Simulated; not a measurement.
The crystal is HfO2 (P4_2/mnm).

Symmetry: P4_2/mnm, No. 136, tetragonal system. The conventional cell has a = 4.814 Å, b = 4.814 Å, c = 3.205 Å, α = 90.00°, β = 90.00°, γ = 90.00°. Hf has 6 O at 2.08 Å nearest. Nearest to O lie 3 Hf at 2.08 Å. Farther neighbours and most contacts between anions are not listed.

```yaml
crystal:
  lattice:
    - [4.81353, 0.00000, 0.00000]
    - [0.00000, 4.81353, 0.00000]
    - [0.00000, 0.00000, 3.20542]
  atoms:
    - { symbol: Hf, position: [0.00000, 0.00000, 0.00000] }
    - { symbol: Hf, position: [0.50000, 0.50000, 0.50000] }
    - { symbol: O, position: [0.19496, 0.80504, 0.50000] }
    - { symbol: O, position: [0.30504, 0.30504, 0.00000] }
    - { symbol: O, position: [0.69496, 0.69496, 0.00000] }
    - { symbol: O, position: [0.80504, 0.19496, 0.50000] }
```

The cell and positions are those that the Materials Project relaxed with its own functionals (PBE, PBE+U or r2SCAN), kept fixed. This is not the form that HfO2 usually takes at ambient conditions. Spin-orbit coupling is left out unless a run names it.

Gaps computed with an electronic-structure code without a self-energy: LDA 3.83 eV, r2SCAN 4.59 eV, HSE06 5.70 eV and PBE0 6.46 eV. The mean ε∞ by LDA perturbation theory is 4.83.

Estimate the G0W0@LDA gap with 4×4×6 mesh, 588 empty bands, screening to 230 eV, PAW set soft_1 files.

About 5.73 eV: on its mesh the run moves the gap from 3.83 eV by +1.90 eV. Among the scalar-relativistic levels given, HSE06 is nearest (−0.03 eV). One-shot corrections scale roughly with one over ε∞, here 0.21. Bands and cutoff are finite, so the gap is not at the basis limit. The miss can reach some tenths of an eV and take either sign; the mesh is an error of its own. The many-body steps are scalar-relativistic: spin-orbit coupling is not in them.

Measured cost of this study's runs, whether or not they are used above (HfO2, 6 atoms), all on 1 × NVIDIA H100 80GB HBM3 (shared by up to 6 runs) with 2 threads of AMD EPYC 7R13 (Zen 3), shared host:

| run | level | k-mesh | cutoff | empty bands | screening cutoff | frequencies | runs | wall time |
| --- | --- | --- | --- | --- | --- | --- | --- | --- |
| SCF and bands | LDA | 6×6×8 | 420 eV | – | – | – | 1 | 6.5 s |
| G0W0 | LDA | 4×4×4 to 4×4×6 | 420 eV to 930 eV | 96 to 588 | 69 eV to 230 eV | contour deformation; plasmon pole | 8 | 9.3 to 73 s each |
| SCF and bands | HSE06 | 4×4×4 | 420 eV | – | – | – | 1 | 26 s |
| SCF and bands | r2SCAN | 6×6×8 | 500 eV | – | – | – | 1 | 7.3 s |
| SCF and bands | LDA, spin-orbit | 6×6×8 | 420 eV | – | – | – | 1 | 9.5 s |
| G0W0 | HSE06 | 4×4×6 | 420 eV | 273 | 138 eV | contour deformation | 1 | 62 s |
| SCF and optical response | LDA | 6×6×8 | 420 eV | – | – | – | 1 | 27 s |
| dielectric response | LDA | 4×4×6 | 420 eV | – | – | – | 1 | 25 s |
| SCF and bands | PBE0 | 4×4×4 | 420 eV | – | – | – | 1 | 19 s |
| G0W0 | r2SCAN | 4×4×6 | 500 eV | 273 | 138 eV | contour deformation | 1 | 37 s |

[Paths, hosts, dates, memory and timing lines, banners, echoed tables and standing remarks are left out of the program output.]

[Logs are printed without paths, hosts, clocks, repeated set-up lines and the standing remarks that a program may print on its own settings, such as how far it seeks lower states.]

[Runs of the session that timed out or met a known fault of the program may be left out.]

[Cells called generated may have been cut or substituted from an entry of the Crystallography Open Database or the Materials Project.]

[Hosts, paths, dates, database ids (printed as entryN), source tags and the programs' standing remarks are cut or masked in the printed files.]
